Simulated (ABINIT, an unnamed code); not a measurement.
## CaGaSiH (P3m1): changed settings of a GW run in ABINIT

A base run on CaGaSiH (P3m1), then changed inputs.

Calculated with ABINIT 10.8.3; LDA and many-body steps on it, plane waves.

## Step 1: The starting structure

The structure is trigonal, space group P3m1 (No. 156). Conventional cell: a = 4.091 Å, b = 4.091 Å, c = 4.763 Å, α = 90.00°, β = 90.00°, γ = 120.00°. Ca has 3 H at 2.39 Å and 3 Si at 3.14 Å and 3 Ga at 3.17 Å nearest. Nearest to Ga lie 1 H at 1.75 Å and 3 Si at 2.43 Å. Nearest to Si lie 3 Ga at 2.43 Å and 3 Ca at 3.14 Å. Nearest to H lie 1 Ga at 1.75 Å and 3 Ca at 2.39 Å. Farther neighbours are not listed.

The cell and positions come from the Crystallography Open Database and are kept as given unless a step says otherwise.

## Step 2: Screening, 3×3×2 mesh, 63 bands, screening to 114.3 eV

This step: ABINIT 10.8.3; RPA screening on LDA, plane waves, norm-conserving pseudopotentials.

The RPA dielectric matrix is built and inverted for each q.

The input, run.abi:

```
acell 3*1.0 Angstrom
rprim 
  4.091099999987 0.000000000003 0.000000000000
  -2.045549999996 3.542996529410 0.000000000000
  0.000000000000 0.000000000000 4.762800000000
ntypat 4
znucl 20 31 14 1
natom 4
typat 1 2 3 4
xred 
  0.333333333333 0.666666666667 0.000000000000
  -0.000000000000 0.000000000000 0.556800000000
  0.666666666667 0.333333333333 0.433700000000
  -0.000000000000 0.000000000000 0.925000000000
pp_dirpath "pseudos"
pseudos "Ca.upf, Ga.upf, Si.upf, H.upf"
ecut 45
ngkpt 3 3 2
nshiftk 1
shiftk 0 0 0
kptopt 1
chksymbreak 0
istwfk *1
occopt 1
irdwfk 1
optdriver 3
nband 63
ecuteps 4.2
inclvkb 2
awtr 1
symchi 1
indata_prefix "in"
outdata_prefix "out"
tmpdata_prefix "tmp"
```

On the command line:

```sh
$ OMP_NUM_THREADS=1 mpirun -n 4 abinit run.abi > log
```

The log of the run:

```text
.Version 10.8.3 of ABINIT. v10.8.2 released Aug 2026.

 Symmetries : space group P3 m 1 (#156); Bravais hP (primitive hexag.)
[... echo of the input left out ...]
== DATASET  1 ==================================================================
-   mpi_nproc: 4, omp_nthreads: 1 (-1 if OMP is not activated)

--- !DatasetInfo
iteration_state: {dtset: 1, }
dimensions: {natom: 4, nkpt: 6, mband: 63, nsppol: 1, nspinor: 1, nspden: 1, mpw: 6732, }
cutoff_energies: {ecut:  45.0, pawecutdg:  -1.0, }
electrons: {nelect:   3.60000000E+01, charge:   0.00000000E+00, occopt:   1.00000000E+00, tsmear:   1.00000000E-02, }

 SCREENING: Calculation of the susceptibility and dielectric matrices

 Based on a program developped by R.W. Godby, V. Olevano, G. Onida, and L. Reining.
 Incorporated in ABINIT by V. Olevano, G.-M. Rignanese, and M. Torrent.
.Using double precision arithmetic ; gwpc =  8

[... cell and pseudopotentials left out ...]
--------------------------------------------------------------------------------

 ==== K-mesh for the wavefunctions ====
 Number of points in the irreducible wedge :     6
[... list of points left out ...]
 Together with  6 symmetry operations and time-reversal symmetry
 yields    18 points in the full Brillouin Zone.

 ==== Q-mesh for the screening function ====
 Number of points in the irreducible wedge :     6
[... list of points left out ...]
 Together with  6 symmetry operations and time-reversal symmetry
 yields    18 points in the full Brillouin Zone.

 setmesh: FFT mesh size selected  =    27x   27x   36
          total number of points  =        26244

 vcoul_init : cutoff-mode = AUXILIARY_FUNCTION
 q-points for optical limit:   1
     1)      0.000010    0.000020    0.000030

- screening: taking advantage of time-reversal symmetry
- Maximum band index for partially occupied states nbvw = 18
- Remaining bands to be divided among processors   nbcw = 45
- Number of bands treated by each node ~11

 Number of electrons calculated from density =   36.0000; Expected =   36.0000
 average of density, n =  0.077274
 r_s =    1.4564
 omega_plasma =   26.8146 [eV]

 calculating chi0 at frequencies [eV] :
  1    0.000000E+00    0.000000E+00
  2    0.000000E+00    2.681464E+01

--------------------------------------------------------------------------------
  q-point number  1        q = ( 0.000000, 0.000000, 0.000000) [r.l.u.]
--------------------------------------------------------------------------------
[... chi0 elements left out ...]
 For q-point:  0.000010 0.000020 0.000030
  dielectric constant =  35.7124
  dielectric constant without local fields =  39.6962

  Average fulfillment of the sum rule on Im[epsilon] for q-point    1 :     34.71  [%]
[... wings left out ...]
  q-point number  2        q = ( 0.333333, 0.000000, 0.000000) [r.l.u.]
--------------------------------------------------------------------------------
[... chi0 elements left out ...]
  Average fulfillment of the sum rule on Im[epsilon] for q-point    2 :     40.11  [%]

 [... 4 further q-points ...]
```

Run time: 14 s. Hardware: 4 MPI ranks of Arm Neoverse V1, shared host; peak memory 0.76 GiB; 58 s of CPU time.

This step gave:

| Item | Value |
| --- | --- |
| ε∞ with local fields, on this mesh, along the program's q direction | 35.71 |
| the same without local fields | 39.70 |
| plasma frequency | 26.81 eV |
| plane waves in the screening matrix | 201 |

Local fields lower ε∞ by 10 %. On a Γ-centred mesh this coarse the value itself is usually too large, while a short band sum pulls it down.

## Step 3: Base

The self-energy is evaluated for the states that the input lists, and the levels follow from it, in one-shot runs by the linearised quasiparticle equation.

This step: G0W0 on LDA, plane waves, norm-conserving pseudopotentials.

run.abi: that of step 2 with these lines changed.

```diff
@@ -25,8 +25,19 @@
 irdwfk 1
-optdriver 3
+optdriver 4
 nband 63
+gwcalctyp 0
+ecutsigx 45
+symsigma 1
+nkptgw 3
+kptgw 
+  0.0000000000 0.0000000000 0.5000000000
+  0.3333333333 0.3333333333 0.0000000000
+  0.0000000000 0.0000000000 0.0000000000
+bdgw 
+  16 21
+  17 20
+  17 21
 ecuteps 4.2
-inclvkb 2
-awtr 1
-symchi 1
+irdscr 1
+ppmodel 1
 indata_prefix "in"
```

The log of the run:

```text
.Version 10.8.3 of ABINIT. v10.8.2 released Aug 2026.

 Symmetries : space group P3 m 1 (#156); Bravais hP (primitive hexag.)
[... echo of the input left out ...]
== DATASET  1 ==================================================================
-   mpi_nproc: 4, omp_nthreads: 1 (-1 if OMP is not activated)

--- !DatasetInfo
iteration_state: {dtset: 1, }
dimensions: {natom: 4, nkpt: 6, mband: 63, nsppol: 1, nspinor: 1, nspden: 1, mpw: 6732, }
cutoff_energies: {ecut:  45.0, pawecutdg:  -1.0, }
electrons: {nelect:   3.60000000E+01, charge:   0.00000000E+00, occopt:   1.00000000E+00, tsmear:   1.00000000E-02, }

 SIGMA: Calculation of the GW corrections

 Based on a program developped by R.W. Godby, V. Olevano, G. Onida, and L. Reining.
 Incorporated in ABINIT by V. Olevano, G.-M. Rignanese, and M. Torrent.
.Using double precision arithmetic ; gwpc =  8

[... cell and pseudopotentials left out ...]
--------------------------------------------------------------------------------

 ==== K-mesh for the wavefunctions ====
 Number of points in the irreducible wedge :     6
[... list of points left out ...]
 Together with  6 symmetry operations and time-reversal symmetry
 yields    18 points in the full Brillouin Zone.

 ==== Q-mesh for screening function ====
 Number of points in the irreducible wedge :     6
[... list of points left out ...]
 Together with  6 symmetry operations and time-reversal symmetry
 yields    18 points in the full Brillouin Zone.

 vcoul_init : cutoff-mode = AUXILIARY_FUNCTION
 q-points for optical limit:   1
     1)      0.000010    0.000020    0.000030
 setmesh: FFT mesh size selected  =    45x   45x   60
          total number of points  =       121500

 Number of electrons calculated from density =   36.0000; Expected =   36.0000
 average of density, n =  0.077274
 r_s =    1.4564
 omega_plasma =   26.8146 [eV]

 === KS Band Gaps ===
  >>>> For spin  1
   Minimum direct gap =   1.2101 [eV], located at k-point      :   0.0000  0.0000  0.5000
   Fundamental gap    =   0.3078 [eV], Top of valence bands at :   0.0000  0.0000  0.5000
                                       Bottom of conduction at :   0.3333  0.3333  0.0000
 SIGMA fundamental parameters:
 PLASMON POLE MODEL  1
 number of plane-waves for SigmaX                 6717
 number of plane-waves for SigmaC and W            201
 number of plane-waves for wavefunctions          6717
 number of bands                                    63
 number of independent spin polarizations            1
 number of spinorial components                      1
 number of k-points in IBZ                           6
 number of q-points in IBZ                           6
 number of symmetry operations                       6
 number of k-points in BZ                           18
 number of q-points in BZ                           18
 number of frequencies for dSigma/dE                 9
 frequency step for dSigma/dE [eV]                0.25
 number of omega for Sigma on real axis              0
 max omega for Sigma on real axis  [eV]           0.00
 zcut for avoiding poles [eV]                     0.10

 EPSILON^-1 parameters (SCR file):
 dimension of the eps^-1 matrix on file            201
 dimension of the eps^-1 matrix used               201
 number of plane-waves for wavefunctions          6717
 number of bands                                    63
 number of q-points in IBZ                           6
 number of frequencies                               2
 number of real frequencies                          1
 number of imag frequencies                          1

 matrix elements of self-energy operator (all in [eV])

 Perturbative Calculation

--- !SelfEnergy_ee
iteration_state: {dtset: 1, }
kpoint     : [   0.000,    0.000,    0.500, ]
spin       : 1
KS_gap     :    1.210
QP_gap     :    2.057
Delta_QP_KS:    0.847
data: !SigmaeeData |
     Band     E0 <VxcDFT>   SigX SigC(E0)      Z dSigC/dE  Sig(E)    E-E0       E
       16   5.770 -11.950 -13.342   1.458   0.777  -0.287 -11.899   0.051   5.822
       17   5.770 -11.950 -13.342   1.458   0.777  -0.287 -11.899   0.051   5.822
       18   6.122 -11.190 -12.229   1.029   0.775  -0.290 -11.197  -0.008   6.114
       19   7.332 -12.465  -7.466  -3.919   0.777  -0.286 -11.625   0.839   8.171
       20   7.379 -12.147  -6.988  -3.805   0.784  -0.276 -11.085   1.062   8.441
       21   7.379 -12.147  -6.988  -3.805   0.784  -0.276 -11.085   1.062   8.441

--- !SelfEnergy_ee
iteration_state: {dtset: 1, }
kpoint     : [   0.333,    0.333,    0.000, ]
spin       : 1
KS_gap     :    1.331
QP_gap     :    2.029
Delta_QP_KS:    0.698
data: !SigmaeeData |
     Band     E0 <VxcDFT>   SigX SigC(E0)      Z dSigC/dE  Sig(E)    E-E0       E
[...]
--- !SelfEnergy_ee
iteration_state: {dtset: 1, }
kpoint     : [   0.000,    0.000,    0.000, ]
spin       : 1
KS_gap     :    1.808
QP_gap     :    2.318
Delta_QP_KS:    0.510
data: !SigmaeeData |
     Band     E0 <VxcDFT>   SigX SigC(E0)      Z dSigC/dE  Sig(E)    E-E0       E
[...]
19   7.015 -11.327  -6.741  -3.724   0.781  -0.281 -10.654   0.673   7.689
       20   8.904 -11.262  -6.289  -4.067   0.779  -0.283 -10.556   0.706   9.610
       21   8.904 -11.262  -6.289  -4.067   0.779  -0.283 -10.556   0.706   9.610

== END DATASET(S) ==============================================================
================================================================================

 -outvars: echo values of variables after computation  --------
           etotal      0.0000000000E+00
            nband          63
             nkpt           6
          spgroup         156
 [... the other variables as echoed above ...]

 Calculation completed.
```

Elapsed: 8.3 s, on 4 MPI ranks; peak memory 0.63 GiB.

Numbers from this step:

| Property | Result |
| --- | --- |
| G0W0 gap on the points computed | 1.100 eV |
| starting gap on the mesh | 0.3078 eV |
| k of the valence top | 0, 0, 0.5 |
| k of the conduction bottom | 0.3333, 0.3333, 0 |
| Z at the valence top | 0.775 |
| Z at the conduction bottom | 0.787 |
| least direct G0W0 gap on the computed points | 2.029 eV |

The gap on the mesh goes from 0.31 eV to 1.10 eV, a correction of +0.79 eV.

## Step 4: Scissors in G

run.abi: that of step 3 with these lines changed.

```diff
@@ -42,2 +42,3 @@
 ppmodel 1
+mbpt_sciss 0.5 eV
 indata_prefix "in"
```

The log of the run:

```text
.Version 10.8.3 of ABINIT. v10.8.2 released Aug 2026.

 Symmetries : space group P3 m 1 (#156); Bravais hP (primitive hexag.)
[... echo of the input left out ...]
== DATASET  1 ==================================================================
-   mpi_nproc: 4, omp_nthreads: 1 (-1 if OMP is not activated)

--- !DatasetInfo
iteration_state: {dtset: 1, }
dimensions: {natom: 4, nkpt: 6, mband: 63, nsppol: 1, nspinor: 1, nspden: 1, mpw: 6732, }
cutoff_energies: {ecut:  45.0, pawecutdg:  -1.0, }
electrons: {nelect:   3.60000000E+01, charge:   0.00000000E+00, occopt:   1.00000000E+00, tsmear:   1.00000000E-02, }

 SIGMA: Calculation of the GW corrections

 Based on a program developped by R.W. Godby, V. Olevano, G. Onida, and L. Reining.
 Incorporated in ABINIT by V. Olevano, G.-M. Rignanese, and M. Torrent.
.Using double precision arithmetic ; gwpc =  8

[... cell and pseudopotentials left out ...]
--------------------------------------------------------------------------------

 ==== K-mesh for the wavefunctions ====
 Number of points in the irreducible wedge :     6
[... list of points left out ...]
 Together with  6 symmetry operations and time-reversal symmetry
 yields    18 points in the full Brillouin Zone.

 ==== Q-mesh for screening function ====
 Number of points in the irreducible wedge :     6
[... list of points left out ...]
 Together with  6 symmetry operations and time-reversal symmetry
 yields    18 points in the full Brillouin Zone.

 vcoul_init : cutoff-mode = AUXILIARY_FUNCTION
 q-points for optical limit:   1
     1)      0.000010    0.000020    0.000030
 setmesh: FFT mesh size selected  =    45x   45x   60
          total number of points  =       121500

 Number of electrons calculated from density =   36.0000; Expected =   36.0000
[...]
number of plane-waves for wavefunctions          6717
 number of bands                                    63
 number of q-points in IBZ                           6
 number of frequencies                               2
 number of real frequencies                          1
 number of imag frequencies                          1

 matrix elements of self-energy operator (all in [eV])

 Perturbative Calculation

--- !SelfEnergy_ee
iteration_state: {dtset: 1, }
kpoint     : [   0.000,    0.000,    0.500, ]
spin       : 1
KS_gap     :    1.210
QP_gap     :    2.113
Delta_QP_KS:    0.902
data: !SigmaeeData |
     Band     E0 <VxcDFT>   SigX SigC(E0)      Z dSigC/dE  Sig(E)    E-E0       E
       16   5.770 -11.950 -13.342   1.500   0.779  -0.284 -11.866   0.084   5.855
       17   5.770 -11.950 -13.342   1.500   0.779  -0.284 -11.866   0.084   5.855
       18   6.122 -11.190 -12.229   1.078   0.778  -0.286 -11.159   0.031   6.152
[...]
--- !SelfEnergy_ee
iteration_state: {dtset: 1, }
kpoint     : [   0.333,    0.333,    0.000, ]
spin       : 1
KS_gap     :    1.331
QP_gap     :    2.078
Delta_QP_KS:    0.747
data: !SigmaeeData |
     Band     E0 <VxcDFT>   SigX SigC(E0)      Z dSigC/dE  Sig(E)    E-E0       E
[...]
--- !SelfEnergy_ee
iteration_state: {dtset: 1, }
kpoint     : [   0.000,    0.000,    0.000, ]
spin       : 1
KS_gap     :    1.808
QP_gap     :    2.375
Delta_QP_KS:    0.567
data: !SigmaeeData |
     Band     E0 <VxcDFT>   SigX SigC(E0)      Z dSigC/dE  Sig(E)    E-E0       E
[...]
20   8.904 -11.262  -6.289  -4.086   0.780  -0.282 -10.460   0.802   9.706
       21   8.904 -11.262  -6.289  -4.086   0.780  -0.282 -10.460   0.802   9.706

== END DATASET(S) ==============================================================
================================================================================

 -outvars: echo values of variables after computation  --------
           etotal      0.0000000000E+00
            nband          63
             nkpt           6
          spgroup         156
 [... the other variables as echoed above ...]

 Calculation completed.
```

The job ended after 8.3 s (4 MPI ranks; peak memory 0.63 GiB).

Numbers from this step:

* G0W0 gap on the points computed: 1.148 eV
* starting gap on the mesh: 0.3078 eV
* k of the valence top: 0, 0, 0.5
* k of the conduction bottom: 0.3333, 0.3333, 0
* Z at the valence top: 0.778
* Z at the conduction bottom: 0.788
* least direct G0W0 gap on the computed points: 2.078 eV

[end of part 1 of 2]

[Paths, hosts, dates, memory and timing lines, banners, echoed tables and standing remarks are left out of the program output.]

[Logs are printed without paths, hosts, clocks, repeated set-up lines and the standing remarks that a program may print on its own settings, such as how far it seeks lower states.]

[Runs of the session that timed out or met a known fault of the program may be left out.]

[Hosts, paths, dates, database ids (printed as entryN), source tags and the programs' standing remarks are cut or masked in the printed files.]

[G0W0 gaps are taken among the corrected bands and points alone; a level outside them can change the order at an edge.]

[Where the unnamed code stands beside ABINIT at settings called matched, ABINIT's density can come from a denser mesh and the files from another edition; pairs whose starting gaps differed by over 0.03 eV were left out, so agreement reads better than it is.]
